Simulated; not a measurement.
# Mo_Al (−1) in a 72-atom cell of AlN (P6_3mc), part 2 of 2

How does the lattice of AlN (P6_3mc) respond to Mo_Al at charge −1, and which states lie at the filling edge? The model is a cell of 72 host atoms with 1 Al taken out and 1 Mo put in.

Plane-wave PAW DFT, r2SCAN; relaxation and single points of a defect supercell at fixed charge in a uniform background.

So far: The structure; Relaxing the atoms, r2SCAN.

## 2. Relaxing the atoms, r2SCAN (continued)

Level of this step: plane-wave PAW DFT, r2SCAN; relaxation of all atoms of a defect supercell at fixed charge in a uniform background; PAW set soft_1.

Step by step:

```tsv
step	energy less that of the first step (eV)	largest force component (eV/Å)
1	0.0000	6.4813
2	-3.3175	2.4882
3	-4.2275	1.4421
4	-4.3773	0.3518
5	-4.3897	0.0745
6	-4.3874	0.1436
7	-4.3915	0.0202
8	-4.3916	0.0065
```

Relaxation step 6 was tried and not accepted.

The atoms that moved most (Å, from the sites as typed, ahead of the random displacement, the mean shift of all atoms taken out):

```tsv
atom	dx	dy	dz	length
N11	-0.218	-0.151	-0.120	0.292
N43	0.045	0.212	-0.085	0.232
N35	0.169	-0.073	-0.079	0.201
N40	0.004	0.004	0.197	0.198
Mo34	-0.132	-0.009	-0.004	0.132
Al9	-0.042	-0.032	-0.057	0.078
Al41	0.013	0.040	-0.025	0.049
N4	0.004	-0.031	-0.034	0.046
```

The largest force component ends at 0.0065 eV/Å, within the tolerance of 0.02 eV/Å. The energy fell by 4.39 eV, counted from the randomly displaced start.

Neighbours of Mo34 at the end:

```tsv
atom	distance (Å)
N11	2.066
N40	2.106
N43	2.130
N35	2.191
Al10	2.956
Al42	3.020
Al13	3.030
N36	3.039
Al2	3.043
Al9	3.074
```

## 3. Levels and charges at this geometry

Defect states can disperse in a cell of this size, so the energy is taken again at a 2×2×2 shifted mesh, on the relaxed structure. This run also reports how far each state near the gap is spread, and the spin density at the nuclei.

The sampling is now a 2×2×2 shifted mesh.

Input file qm1_M4.point/input.yaml:

```yaml
crystal:
  checkpoint: "../qm1_M4.relax.run"
  host: checkpoint
total_charge: -1
basis:
  ecutwfc: 500
  xc_grid: 2
hamiltonian:
  xc: r2scan
  pseudopotentials: { kind: paw, paw: { folder: soft_1 } }
kpoints:
  mp_grid: { grid: [2, 2, 2], shift: [0.5, 0.5, 0.5] }
magnetization:
  spin_polarized: true
  initial_magnetization: 4
  spin_locking: { lock_magnetization: hard }
scf:
  occupations: { method: fermi_dirac, width: 0.01 }
  max_iter: 60
output:
  forces: true
  eigenvalues: true
  charged_corrections:
    epsilon: [4.49, 4.49, 4.72]
    static_epsilon: [8.15, 8.15, 9.65]
    defect_position: [0.444444, 0.555556, 0.499602]
  eigenstates: { localisation: true }
  populations: true
  efg: {}
  band_densities: [{ bands: [v1, v1] }, { bands: [c1, c1] }]
  write_density: true
  write_potential: true
  volumetric_format: npy
checkpoint:
  read: "../qm1_M4.relax.run"
  write: "../qm1_M4.point.run"
  compress: false
  write_wavefunctions: false
  write_every: 100000
```

On the command line:

```bash
$ dft run input.yaml --threads 4 --pin off --max-ram 15073MiB --backend cpu --events-out ev --progress --plain --runs-dir out
```

Numbers of over 12 decimals in the logs are rounded to 6 here.

The program printed:

```text
[...]
crystal.checkpoint: the structure is that of <dir>, a `relax` run, at its step 8: its result, under r2scan at a charge of -1 e; 72 atoms read, 1 with a starting moment; crystal.structure_sha256 for this input is
Mo: output.efg is read without spin–orbit coupling, which moves field gradients at and beside such atoms by some per cent and up to a factor of two; PAW files take it under magnetization.noncollinear and magnetization.spin_orbit
[...]
Crystal: 72 atoms, lattice volume = 748.907 Å³
Basis set: ecut = 500 eV, 18913 PW (Γ), exchange–correlation on 144×144×150 points (8 copies of the dense FFT grid, shifted against one another)
Bands: 224, of which v1, the nominal top of the filled ones, is band 150 counted from 1 (149 counted from 0)
Symmetry: 1 space group operations
[...]
k-points: 4 of 8 (time reversal used)
[...]
Stability of the state it starts from, as read at its close in the collinear treatment: not read, because the mixer in use, unlike msr1, does not test its closes by its own steps (another_mixer); its run was given moments
Starting moments: Σ|m| = 4 μB on 1 of 72 sites; this step starts from the density that it was given
[...]
SCF iter   9: F=-37836.052662 eV  HF=-37836.052662 eV  |F-HF|=6.71e-9  |Δ(HF+E_count)|=   4.52e-8  Δρ=2.52e-6 (↑2.37e-6 ↓2.52e-6)  dr2=7.27e-8  dr2_τ=9.38e-10  dr2_m=9.18e-10  M=4.000 μB ∫|m|=4.146 μB  ethr=3.33e-11  ⟨swp⟩=10.2  Hψ=9596  notcnv=0
SCF 1 converged in 9 iterations: F = -37836.052662 eV  dr2 = 7.27e-8
[...]
this state was not tested for a lower state beside it, because the mixer in use, unlike msr1, does not test its closes by its own steps (another_mixer; see scf.mixing.algorithm and scf.lower_state_search)
SCF converged after 9 iterations
Magnetization: 4.0000 μB (152.0000 up, 148.0000 down)
Absolute magnetization: 4.1492 μB (∫|ρ↑−ρ↓|, with the PAW one-centre terms)
[...]
Per-site moments (μB) at R_I (Å): [(0.000229369, 0.776935), (0.00625858, 0.751129), (0.010535, 0.773849), [... 69 left out ...]
Free energy (F): -37836.052662 eV
[...]
Internal energy: -37836.052662 eV  (E = F + TS)
E sigma→0 (E₀):  -37836.052662 eV
Fermi energy:    11.077742 (↑ 11.077742, ↓ 9.558074) eV
[...]
--- Forces (eV/Å), atoms counted from 1 ---
  atom   1  Al     0.02553653    -0.01873750    -0.01909074
  atom   2  Al     0.03351226     0.02164075     0.01875503
  [... 7 atoms left out ...]
  atom  10  Al    -0.03184172     0.01653591    -0.01376669
  atom  11  N     -0.00824718     0.02681866    -0.00015895
  [... 1 atom left out ...]
  atom  13  Al     0.03845814    -0.02060285    -0.02864461
  [... 12 atoms left out ...]
  atom  26  Al    -0.04906080     0.03400122    -0.00966860
  [... 7 atoms left out ...]
  atom  34  Mo    -0.04490100    -0.09453562    -0.01897393
  atom  35  N      0.06986274     0.00872046     0.02476512
  atom  36  N     -0.04807128     0.02906502     0.03525181
  [... 3 atoms left out ...]
  atom  40  N     -0.03610342     0.03208158     0.02733654
  [... 1 atom left out ...]
  atom  42  Al    -0.03200797     0.01675386    -0.01477802
  atom  43  N     -0.00564138     0.00960128    -0.03278972
  [... 29 atoms left out ...]
  max |Σ_I F_I| component: 2.08e-2 eV/Å
--- PAW observables at the nuclei: V_zz in 10²¹ V/m², potentials from the cell's mean, atoms counted from 1 ---
  [... 18 lines on atoms farther from the defect left out ...]
  atom  10  Al V_zz =    -1.172197   η = 0.6571   by run symmetry: allowed
            electrostatic potential = -1231.427782 V   contact ρ = 10108.024797 e/Å³   contact ρ_s (e/Å³): all electrons +0.088461, valence +0.087139
  atom  11  N  V_zz =    +1.502716   η = 0.3148   by run symmetry: allowed
[...]
atom  13  Al V_zz =    -1.022168   η = 0.9443   by run symmetry: allowed
[...]
atom  26  Al V_zz =    -1.217240   η = 0.7692   by run symmetry: allowed
[...]
atom  34  Mo V_zz =   +19.740829   η = 0.1947   by run symmetry: allowed
[...]
atom  35  N  V_zz =    +0.625065   η = 0.5232   by run symmetry: allowed
[...]
atom  36  N  V_zz =    +0.731034   η = 0.2496   by run symmetry: allowed
[...]
atom  40  N  V_zz =    +1.213215   η = 0.0841   by run symmetry: allowed
[...]
atom  42  Al V_zz =    -1.169268   η = 0.6650   by run symmetry: allowed
[...]
atom  43  N  V_zz =    +1.042249   η = 0.3267   by run symmetry: allowed
[...]
F Makov-Payne    = n/a  (the rows are of the electrons' constant alone; dft place-levels tells what screens the charge)
[...]
--- Band table (eV; the first three rows and the last of 8) ---
[...]
[... further k-points left out ...]
--- Löwdin populations: 72 sites ---
  site symbol       q [e]    m [muB]
     0     Al      1.8688     0.0011
     1     Al      1.9143     0.0611
  [... 7 atoms left out ...]
     9     Al      1.9288     0.0761
    10      N      6.0004     0.0777
  [... 1 atom left out ...]
    12     Al      1.8897     0.0205
  [... 12 atoms left out ...]
    25     Al      1.9064     0.0405
  [... 7 atoms left out ...]
    33     Mo     13.1253     2.9752
    34      N      6.0600     0.1235
    35      N      6.0587    -0.0034
  [... 3 atoms left out ...]
    39      N      5.9787     0.0339
  [... 1 atom left out ...]
    41     Al      1.9217     0.0612
    42      N      6.0428     0.1085
  [... 29 atoms left out ...]
  spilling = 0.008532 (of n_electrons = 300.000000)
--- Band densities, each state counted as filled ---
  window                                       electrons  max residual (eV)  cut levels
  bands: [v1, v1]                    1.000000 + 1.000000             2.1e-4           0
  bands: [c1, c1]                    1.000000 + 1.000000             3.0e-4           0
```

Wall time 3.2 min (4 threads of Arm Neoverse V1, shared host); peak memory 4.7 GiB.

The column dr2 measures how far the density is from self-consistency, as an energy; F and HF (Harris–Foulkes) agree once it is small.

Under r2SCAN at a 2×2×2 shifted mesh the largest force component on this structure is 0.09 eV/Å.

From eigenstates.tsv, first k-point; energies on the run's zero. The participation number counts the atoms that a state is spread over, of 72; bands count from 0.

```tsv
spin	band	energy (eV)	occupation	participation	largest share on	share
down	142	6.700	1.00	37.2	N11	0.07
down	143	6.750	1.00	37.4	N19	0.06
down	144	6.813	1.00	36.4	N19	0.06
down	145	6.870	1.00	34.0	N43	0.07
down	146	6.970	1.00	20.4	N51	0.12
down	147	7.011	1.00	11.8	N35	0.20
down	148	12.148	0.00	3.1	Mo34	0.56
down	149	12.184	0.00	3.3	Mo34	0.54
down	150	12.238	0.00	4.4	Mo34	0.46
down	151	12.376	0.00	5.1	Mo34	0.43
down	152	12.563	0.00	4.5	Mo34	0.46
up	146	6.828	1.00	29.3	N11	0.08
up	147	6.912	1.00	41.9	N51	0.05
up	148	9.503	1.00	2.3	Mo34	0.65
up	149	9.582	1.00	2.3	Mo34	0.65
up	150	10.393	1.00	4.6	Mo34	0.44
up	151	10.496	1.00	3.9	Mo34	0.49
up	152	11.499	0.00	3.9	Mo34	0.49
up	153	13.137	0.00	65.4	Al1	0.02
up	154	13.164	0.00	61.6	Mo34	0.04
up	155	13.233	0.00	60.5	Al54	0.03
up	156	13.415	0.00	63.0	Al22	0.03
```

Under r2SCAN at the first k-point of a 2×2×2 shifted mesh, the highest filled state is spin up, spread over 4 of 72 atoms, and the lowest empty one, 1.00 eV above it, is spin up, spread over 4 of 72 atoms.

Valence electrons by atom (Löwdin), nearest atoms first, with the excess over far atoms of the same element, which can also hold differences between inequivalent host sites (the log counts sites from 0):

```tsv
atom	distance from the centre (Å)	electrons	excess
Mo34	0.13	13.125	-
N35	2.09	6.060	-0.017
N40	2.10	5.979	-0.099
N43	2.12	6.043	-0.035
N11	2.17	6.000	-0.077
N36	3.04	6.059	-0.019
Al42	3.07	1.922	0.051
Al10	3.08	1.929	0.058
```

The largest moments in the atoms' spheres: Mo34 1.64, N35 0.08, N43 0.07, N11 0.06, N40 0.04, N19 0.02 μB.

Isotropic hyperfine couplings from the contact spin densities (Fermi contact term with core polarisation, no dipolar part), the largest:

```tsv
atom	isotope	distance from the centre (Å)	contact spin density (e/Å³)	A (MHz)
Mo34	95Mo	0.13	-4.57	49.6
Al66	27Al	3.14	0.168	7.2
Al37	27Al	3.10	0.163	7.0
Al9	27Al	3.14	0.154	6.7
Al58	27Al	3.12	0.148	6.4
Al45	27Al	3.10	0.147	6.3
Al2	27Al	3.11	0.130	5.6
Al41	27Al	3.11	0.109	4.7
Al33	27Al	3.10	0.102	4.4
N35	14N	2.09	0.366	4.4
```

Spin density in the ac plane at fractional y = 0.556, through the centre, with atoms of Al and N and Mo within 0.45 Å of it.

Ten even steps from '_' (-0.06 e/Å³) to '@' (0.73 e/Å³), each cell a mean:
```
____________________________________________________
____________________________________________________
____________________________________________________
____________________________________________________
____________________________________________________
__________________....______________________________
____________________........________________________
______..____________________________________________
______________......________________________________
____________....::::::..::::....____________________
__________......--****==**++::..____________________
____________....--**%%@@%%**::..____________________
______________..::**@@%%@@**::..____________________
________________..--==::==--..______________________
__________________............______________________
____________________________________________________
____________________________________________________
____________________________________________________
____________________________________________________
____________________________________________________
____________________________________________________
____________________________________________________
____________________________________________________
____________________________________________________
```
Columns run along a (9.3 Å), rows up along c (10.0 Å). Atoms in or near the plane, at fractional coordinates: Al at (0.11, 0.50), N at (0.11, 0.19), Al at (0.11, 0.00), N at (0.11, 0.69), Mo at (0.43, 0.50), N at (0.44, 0.19), Al at (0.44, 0.00), N at (0.45, 0.71), Al at (0.78, 0.50), N at (0.78, 0.19), Al at (0.78, 0.00), N at (0.78, 0.69).

Electrostatic potential energy in the ac plane at fractional y = 0.556, through the centre, with atoms of Al and N and Mo within 0.45 Å of it. With pseudopotentials it is smooth inside the atoms' cores, unlike the true potential.

Ten even steps from '_' (-41 eV) to '@' (11 eV), each cell a mean:
```
%%##%%@@####@@@@@@####@@%%**%%@@@@%%##%%@@%%**%%@@@@
@@##****##%%@@@@@@%%##****##@@@@@@@@%%******%%@@@@@@
@@@@%%%%@@@@@@@@@@@@@@%%%%@@@@@@@@@@@@@@%%%%@@@@@@@@
@@@@@@@@@@@@@@@@@@@@@@@@@@@@@@@@@@@@@@@@@@@@@@@@@@@@
@@@@@@@@@@@@%%%%%%@@@@@@@@@@@@%%%%%%@@@@@@@@@@%%%%%%
%%@@####%%@@####%%@@##====%%%%####%%@@%%##%%@@%%####
%%**....==%%%%##%%%%--____++%%%%##%%##--__--##%%##%%
@@++____--@@@@@@@@@@++..::**@@@@@@@@##::__::##@@@@@@
@@%%++++##@@@@@@@@@@%%####@@@@@@@@@@@@**==**@@@@@@@@
@@%%####%%@@@@@@@@%%**++**%%@@@@@@@@@@%%##%%@@@@@@@@
%%######**##@@@@%%++..__..++%%@@@@@@##########@@@@@@
%%##@@@@%%##@@@@##::______::##@@@@%%**%%@@@@**%%@@@@
%%##%%@@####@@@@%%--______--%%@@@@@@##%%@@%%##%%@@@@
@@##****##%%@@@@@@##--..--##@@@@@@@@%%##****%%@@@@@@
@@@@@@%%@@@@@@@@@@@@%%##%%@@@@@@@@@@@@@@%%@@@@@@@@@@
@@@@@@@@@@@@@@@@@@@@@@@@@@@@@@@@@@@@@@@@@@@@@@@@@@@@
@@@@@@@@@@@@%%%%@@@@@@@@@@@@@@%%%%@@@@@@@@@@@@%%%%%%
%%@@%%##@@@@%%##%%@@%%**##%%%%####%%@@%%##%%@@%%####
%%**::..++%%%%##%%%%==__..**%%%%##%%%%--..--##%%##%%
@@++____--%%@@@@@@%%--__..++@@@@@@@@##::__..##@@@@@@
@@%%====##@@@@@@@@@@##++++%%@@@@@@@@@@**==++@@@@@@@@
@@%%####%%@@@@@@@@@@%%####%%@@@@@@@@@@%%##%%@@@@@@@@
%%**####**%%@@@@@@%%**####**%%@@@@@@##########@@@@@@
####@@@@%%##@@@@@@##%%@@@@####@@@@%%**%%@@@@**%%@@@@
```
Columns run along a (9.3 Å; values clipped at the 3rd and 97th percentile), rows up along c (10.0 Å). Atoms in or near the plane, at fractional coordinates: Al at (0.11, 0.50), N at (0.11, 0.19), Al at (0.11, 0.00), N at (0.11, 0.69), Mo at (0.43, 0.50), N at (0.44, 0.19), Al at (0.44, 0.00), N at (0.45, 0.71), Al at (0.78, 0.50), N at (0.78, 0.19), Al at (0.78, 0.00), N at (0.78, 0.69).

Valence density in the ac plane at fractional y = 0.556, through the centre, with atoms of Al and N and Mo within 0.45 Å of it. It is the smooth field of the valence electrons, not physical close to the nuclei.

Ten steps, logarithmic in the rise over the least value, from '_' (0.1 e/Å³) to '@' (6.8 e/Å³), each cell a mean:
```
--::____..--======--..____::--======--..__..--======
--::....::--======--::....::--====----......----====
::........::------::........::----::::......::::----
..............::..............::::..............::::
::::----::::....::::--====--::......::::--::::......
--++****++--::..::==**####++==::..::==++**++==--..::
==**%%%%##++--::--++##%%%%##==::::--++##%%##++--::::
==**%%%%##++--..::==##%%##**==::::--**%%%%%%**--::::
--++####**--::..::--++**++==::....::==**##**==::....
::--======::....::--++++++--::..__..--==++==--..__..
..::::::::::::::--**%%%%%%**--......::::::::::......
--..______::::--==##@@@@@@##==::::::::______::------
--::____..------==##@@@@@@##==--------..__..--======
--::....::--------++####**++----==----::....--======
::........::::::::::::--::::::::----::......::------
................................::::............::::
::::::::::::......::::----::::......::::--::::......
--==++++++--::..::--++****++--::..::==++**++==--..::
==**%%%%##==--::--++##%%%%**==::::--++##%%##**--::::
==##%%%%##++--::--++##%%%%**==::::--**##%%%%**--::::
--++####**==::..::--++##**++--....::==**##**++::....
::--++++==::..__..::--====--::..__..--==++==--..__..
..::::::::::......::::::::::........::::::::::......
::..____..::------::..____..::------::______::------
```
Columns run along a (9.3 Å), rows up along c (10.0 Å). Atoms in or near the plane, at fractional coordinates: Al at (0.11, 0.50), N at (0.11, 0.19), Al at (0.11, 0.00), N at (0.11, 0.69), Mo at (0.43, 0.50), N at (0.44, 0.19), Al at (0.44, 0.00), N at (0.45, 0.71), Al at (0.78, 0.50), N at (0.78, 0.19), Al at (0.78, 0.00), N at (0.78, 0.69).

From the caveats of place-levels on the r2SCAN run of this state at a 2×2×2 shifted mesh, each cut to its opening words:

- charge −1 (4 μB): its displacements don't fall off away from the defect: farther atoms stand 0.013 Å off the host's places
- charge −1 (4 μB): flagged: stability check not made

## 4. Summary of results

```yaml
charge: −1
total_moment: 4.00 μB, locked in the input
energy_gained_in_the_first_finished_relaxation_of_this_state_as_set_up: 4.39 eV, from the randomly displaced start
largest_displacement_from_the_ideal_sites: 0.29 Å
neighbours_of_mo34: N 2.07, N 2.11, N 2.13, N 2.19, Al 2.96, Al 3.02, Al 3.03, N 3.04, Al 3.04, Al 3.07 Å
correction_by_place_levels_image_charge_and_alignment_r2scan: -0.05 eV
move_of_mo34_off_its_site: 0.13 Å
highest_filled_state_at_the_first_k_point: spin up, spread over 4 of 72 atoms
lowest_empty_state_at_the_first_k_point: 1.00 eV above it, spin up, spread over 4 of 72 atoms
largest_contact_hyperfine_coupling: 50 MHz (95Mo, Mo34)
```

In words: At charge −1 the cell relaxes by 4.39 eV from its start (a figure that depends in part on that start) in its first finished relaxation; after the last one (r2SCAN) atoms stand up to 0.29 Å from the ideal sites; at the first k-point the highest filled state is spread over 4 of 72 atoms and the lowest empty one lies 1.00 eV above it. place-levels (r2SCAN) holds charge −1 at 4 μB (lowest), 0 μB (0.17 eV over the lowest) and 2 μB (0.39 eV over the lowest), and puts (0/−1) at 3.86 eV above the valence top, with a gap of 4.88 eV. The energy fell by 4.392 eV from the randomly displaced start; against the sites as typed, N11 ends farthest off, by 0.29 Å, once the mean shift is taken out. Against a neutral run at the same places, place-levels reads the difference in charge as narrow (1.32 Å where it is widest against the cell, wide from 1.40 Å); the carrier so read can be that of either run. What this leaves open: r2SCAN makes the gap too small and tends to spread out bound carriers.

[Logs are printed without paths, hosts, clocks, repeated set-up lines and the standing remarks that a program may print on its own settings, such as how far it seeks lower states.]

[Hosts, paths, dates, database ids (printed as entryN), source tags and the programs' standing remarks are cut or masked in the printed files.]

[A defect's name tells the site on which it was built; relaxed atoms can leave that site.]

[For some hosts the program warned that the k-mesh of the response run may be too coarse for force constants and the static dielectric constant; such warnings are not shown here.]
